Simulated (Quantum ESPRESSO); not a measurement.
# O K-edge XANES of Nd2SO2 (P-3m1), part 4 of 4

What does one-electron theory with a core hole give for the O K edge of Nd2SO2 (P-3m1)?

Quantum ESPRESSO 7.5; X-ray absorption near-edge structure, plane-wave PAW LDA, one-electron final states by a Lanczos continued fraction.

So far. Step 8 (Spectrum with FCH, O atom 4): Main maxima below 24 eV (height): 1.0 eV (1.27), 4.8 eV (2.03), 10.3 eV (0.99), 11.7 eV (1.02), 13.6 eV (0.95) and 16.3 eV (0.93).  Step 8 (Spectrum with FCH, O atom 4): The hole costs E(hole) − E(ground) = 523.07 eV, and the lowest empty level of the hole cell lies at 11.19 eV, which puts the zero at 534.26 eV. One term is added: -8.83 eV, since the hole is spin-paired here and a spin-polarised one costs that much less in the free atom (computed apart).

### 12. Supercell with XCH, O atom 4

Level of this step: plane-wave PAW DFT, LDA, scalar-relativistic, self-consistent field (Quantum ESPRESSO).

The holes are 6.8 Å apart. The excited electron is kept in the cell, where it fills the lowest empty states and screens the hole.

Changed against the first core-hole run: core hole to XCH.

scf.in reads:

```
&control
   calculation='scf', prefix='x', pseudo_dir='../pp', outdir='tmp', tprnfor=.true.
/
&system
   ibrav=0, nat=15, ntyp=4, nbnd=75
   ecutwfc=50, ecutrho=360
   occupations='smearing', smearing='gaussian', degauss=0.003
/
&electrons
   conv_thr=1.5e-07, electron_maxstep=120
   mixing_beta=0.5
/
ATOMIC_SPECIES
Nd 1.0 Nd.lda-spdn-kjpaw.UPF
S 1.0 S.lda-nl-kjpaw.UPF
O0 1.0 O.lda-n-kjpaw-1sch.UPF
O 1.0 O.lda-n-kjpaw.UPF
CELL_PARAMETERS angstrom
  0.00000000 0.00000000 6.79000000
  0.00000000 6.83467249 0.00000000
  -5.91900000 -3.41733624 0.00000000
ATOMIC_POSITIONS crystal
Nd   0.71000000 0.00000000 0.66666667
Nd   0.71000000 0.33333333 0.33333333
Nd   0.71000000 0.66666667 0.00000000
Nd   0.29000000 0.33333333 0.00000000
Nd   0.29000000 0.66666667 0.66666667
Nd   0.29000000 0.00000000 0.33333333
S    0.00000000 0.00000000 0.00000000
S    0.00000000 0.33333333 0.66666667
S    0.00000000 0.66666667 0.33333333
O0   0.36000000 0.00000000 0.66666667
O    0.36000000 0.33333333 0.33333333
O    0.36000000 0.66666667 0.00000000
O    0.64000000 0.33333333 0.00000000
O    0.64000000 0.66666667 0.66666667
O    0.64000000 0.00000000 0.33333333
K_POINTS automatic
3 3 3 0 0 0
```

Command:

```bash
$ OMP_NUM_THREADS=1 mpirun --oversubscribe --bind-to none -np 4 pw.x -nk 4 -in scf.in > scf.out
```

The log of the run:

```text
     [... banner and references ...]
[banner, memory and clock lines left out]
using ibrav=0 with symmetry is DISCOURAGED, use correct ibrav instead

     G-vector sticks info

     bravais-lattice index     =            0
     lattice parameter (alat)  =      12.8312  a.u.
     unit-cell volume          =    1853.6700 (a.u.)^3
     number of atoms/cell      =           15
     number of atomic types    =            4
     number of electrons       =       121.00
     number of Kohn-Sham states=           75
     kinetic-energy cutoff     =      50.0000  Ry
     charge density cutoff     =     360.0000  Ry
     scf convergence threshold =      1.5E-07
     mixing beta               =       0.5000
     number of iterations used =            8  plain     mixing
     Exchange-correlation= SLA  PZ   NOGX NOGC
                           (   1   1   0   0   0   0   0)

     celldm(1)=  12.831240  celldm(2)=   0.000000  celldm(3)=   0.000000
     celldm(4)=   0.000000  celldm(5)=   0.000000  celldm(6)=   0.000000

     crystal axes: (cart. coord. in units of alat)
               a(1) = (   0.000000   0.000000   1.000000 )
               a(2) = (   0.000000   1.006579   0.000000 )
               a(3) = (  -0.871723  -0.503290   0.000000 )

     reciprocal axes: (cart. coord. in units 2 pi/alat)
               b(1) = (  0.000000 -0.000000  1.000000 )
               b(2) = ( -0.573577  0.993464  0.000000 )
               b(3) = ( -1.147153  0.000000  0.000000 )

     PseudoPot. #1 for Nd:     Pseudo is Projector augmented-wave + core cor, Zval = 11.0

     ../pp/S.lda-nl-kjpaw.UPF
     Pseudo is Projector augmented-wave + core cor, Zval =  6.0
[...]
iteration # 15     ecut=    50.00 Ry     beta= 0.50
     Davidson diagonalization with overlap
     ethr =  6.44E-10,  avg # of iterations =  4.1

     End of self-consistent calculation

          k = 0.0000 0.0000 0.0000 ( 11111 PWs)   bands (ev):

   -27.1165 -27.0409 -27.0211 -27.0211 -26.6583 -26.6230 -13.2501  -9.9985
    -9.9813  -9.9813  -9.6213  -8.6515  -8.6515  -8.3877  -8.2610  -8.2271
    -8.2271  -8.1056  -8.1056  -8.0527  -8.0527  -7.8277  -7.7465  -7.7465
[...]
7.7387   8.5717   9.2178   9.2178  11.2110  11.2110  11.8158  13.1743
    13.1743  13.5255  14.0782  14.0782  14.1569  14.1569  14.4063  14.8084
    14.8085  14.8122  15.0884

     [... bands of 6 further k-points ...]

     the Fermi energy is    11.8336 ev

!    total energy              =   -3361.83500892 Ry
     total all-electron energy =   -118655.796833 Ry
     estimated scf accuracy    <          8.9E-09 Ry
     smearing contrib. (-TS)   =      -0.00027840 Ry
     internal energy E=F+TS    =   -3361.83473052 Ry

     The total energy is F=E-TS. E is the sum of the following terms:
     one-electron contribution =    -128.19859643 Ry
     hartree contribution      =     139.27208424 Ry
     xc contribution           =    -471.98640545 Ry
     ewald contribution        =    -551.13437590 Ry
     one-center paw contrib.   =   -2349.78743697 Ry

     convergence has been achieved in  15 iterations

     Forces acting on atoms (cartesian axes, Ry/au):

     atom    1 type  1   force =     0.00000000    0.00000000    0.08917735
     atom    2 type  1   force =     0.00000000    0.00000000    0.02619756
     atom    3 type  1   force =    -0.00000000    0.00000000    0.02619756
[...]
atom   14 type  4   force =     0.00000000    0.01615845   -0.03653890
     atom   15 type  4   force =    -0.01399363   -0.00807922   -0.03653890

     Total force =     0.180396     Total SCF correction =     0.000081

     XML data file, charge density, pseudopotentials, collected wavefunctions
```

Wall time 64 s (4 MPI ranks of Arm Neoverse V2, shared host); peak memory 0.41 GiB; 4.3 min of CPU time.

Energy with the hole: -1614394.359 eV, cores included.

### 13. Spectrum with XCH, O atom 4

Changed against the first core-hole run: core hole to XCH.

xspectra.in reads:

```
&input_xspectra
   calculation='xanes_dipole', edge='K'
   prefix='x', outdir='tmp', xiabs=3, xe0=11.3492
   xonly_plot=.false., x_save_file='xanes.sav'
   xniter=3000, xcheck_conv=20, xerror=0.005
   xcoordcrys=.false., xepsilon(1)=1, xepsilon(2)=0, xepsilon(3)=0
/
&plot
   xnepoint=413, xemin=-10, xemax=45, terminator=.true., cut_occ_states=.true.
   xgamma=0.4
/
&pseudos
   filecore='../O.wfc'
/
&cut_occ
   cut_desmooth=0.1, cut_stepl=0.05, cut_stepu=0.05, cut_ierror=1e-5
/
4 4 4 0 0 0
```

Command:

```bash
$ OMP_NUM_THREADS=1 mpirun --oversubscribe --bind-to none -np 4 xspectra.x -nk 4 -in xspectra.in > xspectra.out
```

The log of the run:

```text
     [... banner and references ...]
Reading input_file

     calculation: xanes_dipole

     xepsilon  [cartesian coordinates]:   1.000000   0.000000   0.000000

     xonly_plot: FALSE
        => complete calculation: Lanczos + spectrum plot

     filecore (core-wavefunction file): ../O.wfc

     main plot parameters:
        cut_occ_states: TRUE
        gamma_mode:  constant
        -> using xgamma [eV]:  0.40
        xemin [eV]: -10.00
        xemax [eV]:  45.00
        xnepoint:  413
        xe0 [eV]:  11.349200 (energy zero read in input file)

[...]
Results of STEP 1 successfully written in x_save_file
     x_save_file name:
     ->  xanes.sav
     x_save_file version:  2

     ... End STEP 1 ...

     ... Begin STEP 2 ...

     The spectrum is calculated using the following parameters:
        xe0 [eV]:   11.3492
        the occupied states are elimintate from the spectrum
        xemin [eV]: -10.00
        xemax [eV]:  45.00
        xnepoint:  413
        constant broadening parameter [eV]:    0.400
        Core level energy [eV]:  -543.1
         (from electron binding energy of neutral atoms in X-ray data booklet)

     Cross-section successfully written in xanes.dat

     ... End STEP 2 ...

                                END JOB XSpectra
```

Elapsed: 2.9 min, on 4 MPI ranks; peak memory 0.28 GiB; 11 min of CPU time.

```
E (eV)  first run  this run
  -2.0       0.06      0.07
  -1.0       0.13      0.15
   0.0       0.38      0.65
   1.0       1.26      1.12
   2.0       0.88      1.19
   3.0       1.51      1.59
   4.0       1.68      1.73
   5.0       1.89      1.51
   6.0       0.99      0.99
   7.0       0.82      0.85
   8.0       0.83      0.78
   9.0       0.82      0.93
  10.0       0.97      0.95
  11.0       0.93      0.98
  12.0       1.00      0.92
  13.0       0.83      0.90
  14.0       0.85      0.76
  15.0       0.70      0.73
  16.0       0.89      0.92
  17.0       0.79      0.76
  18.0       0.79      0.88
  19.0       0.86      0.82
  20.0       0.74      0.75
  21.0       0.76      0.69
  22.0       0.77      0.83
  23.0       0.83      0.80
  24.0       0.77      0.79
  25.0       0.80      0.78
  26.0       0.84      0.84
  27.0       0.81      0.78
  28.0       0.80      0.79
  29.0       0.75      0.74
  30.0       0.75      0.72
  31.0       0.61      0.59
  32.0       0.56      0.58
```

Against the first run the r.m.s. difference is 11 %. The highest intensity below 16 eV goes from 4.8 eV (2.03) to 4.4 eV (1.99).

The photon energy of the zero moves by +0.41 eV.

### 14. What the core hole does

Both curves are counted from their own zero, so only the shift of weight within the empty states shows.

```
E (eV)  no hole   FCH
  -2.0     0.06  0.06
  -1.0     0.12  0.13
   0.0     0.38  0.38
   1.0     1.11  1.26
   2.0     0.85  0.88
   3.0     1.20  1.51
   4.0     1.43  1.68
   5.0     2.04  1.89
   6.0     1.41  0.99
   7.0     1.05  0.82
   8.0     0.84  0.83
   9.0     0.91  0.82
  10.0     1.01  0.97
  11.0     0.90  0.93
  12.0     1.01  1.00
  13.0     0.92  0.83
  14.0     0.83  0.85
  15.0     0.68  0.70
  16.0     0.83  0.89
  17.0     0.77  0.79
  18.0     0.77  0.79
  19.0     0.82  0.86
  20.0     0.75  0.74
  21.0     0.70  0.76
  22.0     0.65  0.77
  23.0     0.75  0.83
  24.0     0.72  0.77
  25.0     0.66  0.80
  26.0     0.73  0.84
  27.0     0.70  0.81
  28.0     0.82  0.80
  29.0     0.77  0.75
  30.0     0.77  0.75
  31.0     0.61  0.61
  32.0     0.53  0.56
```

With each curve scaled to its own mean, the area from −2 to 6 eV with the hole is 8.2 against 7.9, and the centre of weight from −1 to 20 eV moves by -0.1 eV (first and strongest maxima below 20 eV: 1.0 eV (1.11), 3.5 eV (1.47) and 4.9 eV (2.06) without the hole, 1.0 eV (1.27), 4.8 eV (2.03) and 11.7 eV (1.02) with it), a small effect on these measures.

### 15. What came out

```json
{"absorber and edge": "O K, atom 4 of the ground-state input (counted from 1)", "surroundings": "3 Nd at 2.33 Å and 1 Nd at 2.38 Å (distorted tetrahedral, site symmetry 3m)", "highest intensity below 16 eV": "4.8 eV above the zero, height 2.03", "photon energy of the zero, with the added terms": "525.4 eV (raw 534.3 eV; LDA puts this hole about 4 eV below PBE, itself good to a few eV)"}
```

**Reading.** The O K edge of atom 4, with 3 Nd at 2.33 Å and 1 Nd at 2.38 Å (distorted tetrahedral, site symmetry 3m), has its highest intensity of the first 16 eV at 4.8 eV above the zero, near 530 eV in photon energy (LDA puts this hole about 4 eV below PBE, itself good to a few eV), 2.0 times the mean level of the first 20 eV (Lorentzian half width 0.4 eV). With each curve scaled to its own mean, the area from −2 to 6 eV with the hole is 8.2 against 7.9, and the centre of weight from −1 to 20 eV moves by -0.1 eV (first and strongest maxima below 20 eV: 1.0 eV (1.11), 3.5 eV (1.47) and 4.9 eV (2.06) without the hole, 1.0 eV (1.27), 4.8 eV (2.03) and 11.7 eV (1.02) with it), a small effect on these measures. Changing the core hole to XCH alters the shape by 11 % r.m.s., a modest effect on the whole. At the O K edge of atom 4 polarisation matters most near 2.5 eV, where the curves differ by 1.1 on this scale. The run has no spin polarisation, although Nd can carry a moment. Lanthanide 4f electrons are frozen in the core. The structure is a published determination, not relaxed.

[Banner, clock and machine lines of the logs are left out without a mark of their own.]

[Logs are printed without paths, hosts, clocks, repeated set-up lines and the standing remarks that a program may print on its own settings, such as how far it seeks lower states.]

[Hosts, paths, dates, database ids (printed as entryN), source tags and the programs' standing remarks are cut or masked in the printed files.]

[Lists of maxima count a maximum above −3 eV only where it reaches 4 % of the highest in the window and stands out from its surroundings by 2 % of it (1.5 % where it reaches 55 %); shoulders and weaker maxima are passed over, and of the rest the first, up to two pre-edge ones and the few strongest are named.]
